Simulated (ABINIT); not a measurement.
## MgO (P6_3/mmc): G0W0 with ABINIT, start to end

How does a plane-wave GW calculation on MgO (P6_3/mmc) run from the first input to the gap?

Method: PBEsol and many-body steps on it, plane waves, in ABINIT 10.8.3.

**1. Set-up**

It takes space group P6_3/mmc (No. 194, hexagonal). Conventional cell: a = 3.486 Å, b = 3.486 Å, c = 4.178 Å, α = 90.00°, β = 90.00°, γ = 120.00°. Nearest to Mg lie 5 O at 2.01 to 2.09 Å. O has 5 Mg at 2.01 to 2.09 Å nearest. Farther neighbours and most contacts between anions are not listed.

The cell and positions are those that the Materials Project relaxed with its own functionals (PBE, PBE+U or r2SCAN), kept fixed. This is not the form that MgO usually takes at ambient conditions.

**2. Ground state**

This step: ABINIT 10.8.3; DFT, PBEsol, plane waves, norm-conserving pseudopotentials.

The ground-state density comes first.

The input, run.abi:

```
acell 3*1.0 Angstrom
rprim 
  3.486377862706 0.000000000024 0.000000000000
  -1.743188931373 3.019291796283 0.000000000000
  0.000000000000 0.000000000000 4.178041220000
ntypat 2
znucl 12 8
natom 4
typat 1 1 2 2
xred 
  0.666666666667 0.333333333333 0.750000000000
  0.333333333333 0.666666666667 0.250000000000
  0.666666666667 0.333333333333 0.250000000000
  0.333333333333 0.666666666667 0.750000000000
pp_dirpath "pseudos"
pseudos "Mg.upf, O.upf"
ecut 38
ngkpt 6 6 6
nshiftk 1
shiftk 0 0 0
kptopt 1
chksymbreak 0
nband 22
occopt 1
tolvrs 1e-10
nstep 60
prtwf 0
indata_prefix "in"
outdata_prefix "out"
tmpdata_prefix "tmp"
```

Launch:

```bash
$ OMP_NUM_THREADS=1 mpirun -n 4 abinit run.abi > log
```

Numbers of over 12 decimals in the logs are rounded to 6 here.

The program printed:

```text
.Version 10.8.3 of ABINIT. v10.8.2 released Aug 2026.

 Symmetries : space group P6_3/m m c (#194); Bravais hP (primitive hexag.)
================================================================================
 Values of the parameters that define the memory need of the present run
     intxc =       0    ionmov =       0      iscf =       7    lmnmax =       5
     lnmax =       5     mgfft =      45  mpssoang =       3    mqgrid =    3001
     natom =       4  nloc_mem =       1    nspden =       1   nspinor =       1
    nsppol =       1      nsym =      24    n1xccc =    2501    ntypat =       2
    occopt =       1   xclevel =       2
-    mband =          22        mffmem =           1         mkmem =           7
       mpw =        3336          nfft =       72000          nkpt =          28
================================================================================
  Rough estimation (10% accuracy) of disk space for files :
================================================================================

--------------------------------------------------------------------------------
------------- Echo of variables that govern the present computation ------------
--------------------------------------------------------------------------------
 -outvars: echo values of preprocessed input variables --------
            acell      1.8897261259E+00  1.8897261259E+00  1.8897261259E+00 Bohr

      chksymbreak           0
             ecut      3.80000000E+01 Hartree
-          fftalg         312

              ixc     -116133
              kpt      0.00000000E+00  0.00000000E+00  0.00000000E+00
                       1.66666667E-01  0.00000000E+00  0.00000000E+00
                       3.33333333E-01  0.00000000E+00  0.00000000E+00
                       5.00000000E-01  0.00000000E+00  0.00000000E+00
                       1.66666667E-01  1.66666667E-01  0.00000000E+00
                       3.33333333E-01  1.66666667E-01  0.00000000E+00
                       3.33333333E-01  3.33333333E-01  0.00000000E+00
                       0.00000000E+00  0.00000000E+00  1.66666667E-01
                       1.66666667E-01  0.00000000E+00  1.66666667E-01
   [... 17 further rows ...]
                       3.33333333E-01  1.66666667E-01  5.00000000E-01
                       3.33333333E-01  3.33333333E-01  5.00000000E-01
         kptrlatt        6    0    0      0    6    0      0    0    6
          kptrlen      3.95297960E+01
P           mkmem           7
            natom           4
            nband          22
            ngfft          40      40      45
             nkpt          28
            nstep          60
             nsym          24
           ntypat           2
              occ      2.000000  2.000000  2.000000  2.000000  2.000000  2.000000
                       2.000000  2.000000  2.000000  2.000000  2.000000  2.000000
                       2.000000  2.000000  2.000000  2.000000  0.000000  0.000000
                       0.000000  0.000000  0.000000  0.000000
            prtwf           0
            rprim      3.4863778627E+00  2.4000000000E-11  0.0000000000E+00
[...]
spgroup         194

           tolvrs      1.00000000E-10

             xred      6.6666666667E-01  3.3333333333E-01  7.5000000000E-01
[...]
znucl       12.00000    8.00000

================================================================================

 chkinp: Checking input parameters for consistency.

================================================================================
== DATASET  1 ==================================================================
-   mpi_nproc: 4, omp_nthreads: 1 (-1 if OMP is not activated)

--- !DatasetInfo
iteration_state: {dtset: 1, }
dimensions: {natom: 4, nkpt: 28, mband: 22, nsppol: 1, nspinor: 1, nspden: 1, mpw: 3336, }
cutoff_energies: {ecut:  38.0, pawecutdg:  -1.0, }
electrons: {nelect:   3.20000000E+01, charge:   0.00000000E+00, occopt:   1.00000000E+00, tsmear:   1.00000000E-02, }

 Real(R)+Recip(G) space primitive vectors, cartesian coordinates (Bohr,Bohr^-1):
 R(1)=  6.5882993  0.0000000  0.0000000  G(1)=  0.1517842  0.0876327  0.0000000
 R(2)= -3.2941497  5.7056346  0.0000000  G(2)=  0.0000000  0.1752653  0.0000000
 R(3)=  0.0000000  0.0000000  7.8953536  G(3)=  0.0000000  0.0000000  0.1266568
 Unit cell volume ucvol=  2.9678973E+02 bohr^3
 Angles (23,13,12)=  9.00000000E+01  9.00000000E+01  1.20000000E+02 degrees

 getcut: wavevector=  0.0000  0.0000  0.0000  ngfft=  40  40  45
         ecut(hartree)=     38.000   => boxcut(ratio)=   2.00828

--- Pseudopotential description ------------------------------------------------
- Mg Generated using ONCVPSP code by D. R. Hamann
- 12.00000  10.00000  180301                  znucl, zion, pspdat
12 -116133 1 -1 1510                          pspcod,pspxc,lmax,lloc,mmax
     nproj     2     2     0
  pspatm : epsatm=    9.18226799
         --- l  ekb(1:nproj) -->
[...]
pspatm: atomic psp has been read  and splines computed

- O Generated using ONCVPSP code by D. R. Hamann
-  8.00000   6.00000  180301                  znucl, zion, pspdat
12 -116133 2 -1 936                           pspcod,pspxc,lmax,lloc,mmax
     nproj     2     2     1
  pspatm : epsatm=    6.22910120
[...]
solver: {iscf: 7, nstep: 60, nline: 4, wfoptalg: 0, }
tolerances: {tolvrs: 1.00E-10, }

     iter   Etot(hartree)      deltaE(h)  residm     vres2
 ETOT  1  -151.50405537848    -1.515E+02 9.926E-02 8.600E+02
 ETOT  2  -151.52930806247    -2.525E-02 3.315E-02 8.806E+02
 ETOT  3  -151.81036137921    -2.811E-01 7.117E-03 1.376E+01
 ETOT  4  -151.81396356773    -3.602E-03 3.863E-03 2.250E-01
 ETOT  5  -151.81397188777    -8.320E-06 1.876E-03 2.854E-02
 ETOT  6  -151.81397562401    -3.736E-06 7.936E-04 5.696E-04
 ETOT  7  -151.81397569738    -7.336E-08 4.352E-04 2.314E-05
 ETOT  8  -151.81397570536    -7.986E-09 1.585E-04 7.724E-07
 ETOT  9  -151.81397570547    -1.055E-10 9.658E-05 2.171E-08
 ETOT 10  -151.81397570547    -2.302E-12 4.130E-05 5.084E-11

 At SCF step   10       vres2   =  5.08E-11 < tolvrs=  1.00E-10 =>converged.

 Cartesian components of stress tensor (hartree/bohr^3)
  sigma(1 1)=  1.08268071E-05  sigma(3 2)=  0.00000000E+00
  sigma(2 2)=  1.08268071E-05  sigma(3 1)=  0.00000000E+00
  sigma(3 3)= -6.22107102E-06  sigma(2 1)= -2.90996704E-15

--- !ResultsGS
iteration_state: {dtset: 1, }
comment   : Summary of ground state results
lattice_vectors:
- [  6.5882993,   0.0000000,   0.0000000, ]
- [ -3.2941497,   5.7056346,   0.0000000, ]
- [  0.0000000,   0.0000000,   7.8953536, ]
lattice_lengths: [   6.58830,    6.58830,    7.89535, ]
lattice_angles: [ 90.000,  90.000, 120.000, ] # degrees, (23, 13, 12)
lattice_volume:   2.9678973E+02
convergence: {deltae: -2.302E-12, res2:  5.084E-11, residm:  4.130E-05, diffor: null, }
etotal    :  -1.51813976E+02
entropy   :   0.00000000E+00
fermie    :   1.17245496E-01
cartesian_stress_tensor: # hartree/bohr^3
- [  1.08268071E-05,  -2.90996704E-15,   0.00000000E+00, ]
- [ -2.90996704E-15,   1.08268071E-05,   0.00000000E+00, ]
- [  0.00000000E+00,   0.00000000E+00,  -6.22107102E-06, ]
pressure_GPa:  -1.5135E-01
xred      :
- [  6.6667E-01,   3.3333E-01,   7.5000E-01, Mg]
- [  3.3333E-01,   6.6667E-01,   2.5000E-01, Mg]
- [  6.6667E-01,   3.3333E-01,   2.5000E-01,  O]
- [  3.3333E-01,   6.6667E-01,   7.5000E-01,  O]
cartesian_forces: # hartree/bohr
- [ -6.54272997E-27,  -7.55636859E-28,  -0.00000000E+00, ]
- [ -6.53634402E-27,  -7.54899473E-28,  -0.00000000E+00, ]
- [  3.92384991E-27,  -6.79557003E-27,  -0.00000000E+00, ]
- [  9.15522407E-27,   8.30610636E-27,  -0.00000000E+00, ]
force_length_stats: {min:   6.57979227E-27, max:   1.23616152E-26, mean:   8.34367234E-27, }

 Integrated electronic density in atomic spheres:
 ------------------------------------------------
 Atom  Sphere_radius  Integrated_density
[...]
4        2.00000          6.28818819
================================================================================

 ----iterations are completed or convergence reached----

 Mean square residual over all n,k,spin=   16.243E-08; max=  41.298E-06
 reduced coordinates (array xred) for    4 atoms
       0.666666666667      0.333333333333      0.750000000000
       0.333333333333      0.666666666667      0.250000000000
       0.666666666667      0.333333333333      0.250000000000
       0.333333333333      0.666666666667      0.750000000000
 rms dE/dt=  4.1023E-26; max dE/dt=  6.8932E-26; dE/dt below (all hartree)
    1       0.000000000000     -0.000000000000      0.000000000000
    2      -0.000000000000      0.000000000000      0.000000000000
    3      -0.000000000000      0.000000000000      0.000000000000
    4      -0.000000000000      0.000000000000      0.000000000000

 cartesian coordinates (angstrom) at end:
    1      1.743189     1.006431     3.133531
    2     -1.333e-11     2.012861     1.044510
    3      1.743189     1.006431     1.044510
    4     -1.333e-11     2.012861     3.133531

 cartesian forces (hartree/bohr) at end:
    1     -0.000000    -0.000000    -0.000000
    2     -0.000000    -0.000000    -0.000000
    3      0.000000    -0.000000    -0.000000
    4      0.000000     0.000000    -0.000000
 frms,max,avg= 5.0088078E-27 9.1552241E-27   0.000E+00  0.000E+00  0.000E+00 h/b

 cartesian forces (eV/Angstrom) at end:
    1     -0.000000    -0.000000    -0.000000
    2     -0.000000    -0.000000    -0.000000
    3      0.000000    -0.000000    -0.000000
    4      0.000000     0.000000    -0.000000
 frms,max,avg= 2.5756325E-25 4.7078055E-25   0.000E+00  0.000E+00  0.000E+00 e/A
 length scales=  1.889726125908  1.889726125908  1.889726125908 bohr
              =  1.000000000000  1.000000000000  1.000000000000 angstroms
 prteigrs : about to open file out_EIG
 Fermi (or HOMO) energy (hartree) =   0.11725   Average Vxc (hartree)=  -0.38883
 Eigenvalues (hartree) for nkpt=  28  k points:
 kpt#   1, nband= 22, wtk=  0.00463, kpt=  0.0000  0.0000  0.0000 (reduced coord)
  -2.52533   -2.52485   -1.31297   -1.31231   -1.31231   -1.31130   -1.31130   -1.31016
  -0.50020   -0.44763   -0.01707    0.05352    0.05352    0.08789    0.08789    0.11725
   0.24016    0.46315    0.56209    0.57485    0.57485    0.69077
 prteigrs : prtvol=0 or 1, do not print more k-points.

--- !EnergyTerms
iteration_state     : {dtset: 1, }
comment             : Components of total free energy in Hartree
kinetic             :  9.03904086914851E+01
hartree             :  4.83623006063439E+01
xc                  : -2.40618378479511E+01
Ewald energy        : -8.55100303193723E+01
psp_core            :  3.32332131985783E+00
local_psp           : -1.42727227706074E+02
non_local_psp       : -4.15909104497607E+01
total_energy        : -1.51813975705471E+02
total_energy_eV     : -4.13106873045955E+03
band_energy         : -2.71583739909690E+01

 Cartesian components of stress tensor (hartree/bohr^3)
  sigma(1 1)=  1.08268071E-05  sigma(3 2)=  0.00000000E+00
  sigma(2 2)=  1.08268071E-05  sigma(3 1)=  0.00000000E+00
  sigma(3 3)= -6.22107102E-06  sigma(2 1)= -2.90996704E-15

-Cartesian components of stress tensor (GPa)         [Pressure= -1.5135E-01 GPa]
- sigma(1 1)=  3.18535662E-01  sigma(3 2)=  0.00000000E+00
- sigma(2 2)=  3.18535662E-01  sigma(3 1)=  0.00000000E+00
- sigma(3 3)= -1.83030228E-01  sigma(2 1)= -8.56141862E-11

== END DATASET(S) ==============================================================
================================================================================

 -outvars: echo values of variables after computation  --------
           etotal     -1.5181397571E+02
            nband          22
             nkpt          28
          spgroup         194
 [... the other variables as echoed above ...]

 Calculation completed.
```

Wall time 18 s (4 MPI ranks of Arm Neoverse V2, shared host); peak memory 0.32 GiB.

This step gave:

* total energy: -4131.0687 eV
* gap: 3.345 eV
* k of the valence top: 0, 0, 0
* k of the conduction bottom: 0, 0, 0
* least direct gap: 3.345 eV
* pressure: -0.1514 GPa

The gap is direct, at Γ.

The cutoff was set for levels, not for stress, so the pressure can be off by some GPa.

[end of part 1 of 3]

[Paths, hosts, dates, memory and timing lines, banners, echoed tables and standing remarks are left out of the program output.]

[Logs are printed without paths, hosts, clocks, repeated set-up lines and the standing remarks that a program may print on its own settings, such as how far it seeks lower states.]

[Runs of the session that timed out or met a known fault of the program may be left out.]

[Hosts, paths, dates, database ids (printed as entryN), source tags and the programs' standing remarks are cut or masked in the printed files.]

[G0W0 gaps are taken among the corrected bands and points alone; a level outside them can change the order at an edge.]

[Where the unnamed code stands beside ABINIT at settings called matched, ABINIT's density can come from a denser mesh and the files from another edition; pairs whose starting gaps differed by over 0.03 eV were left out, so agreement reads better than it is.]
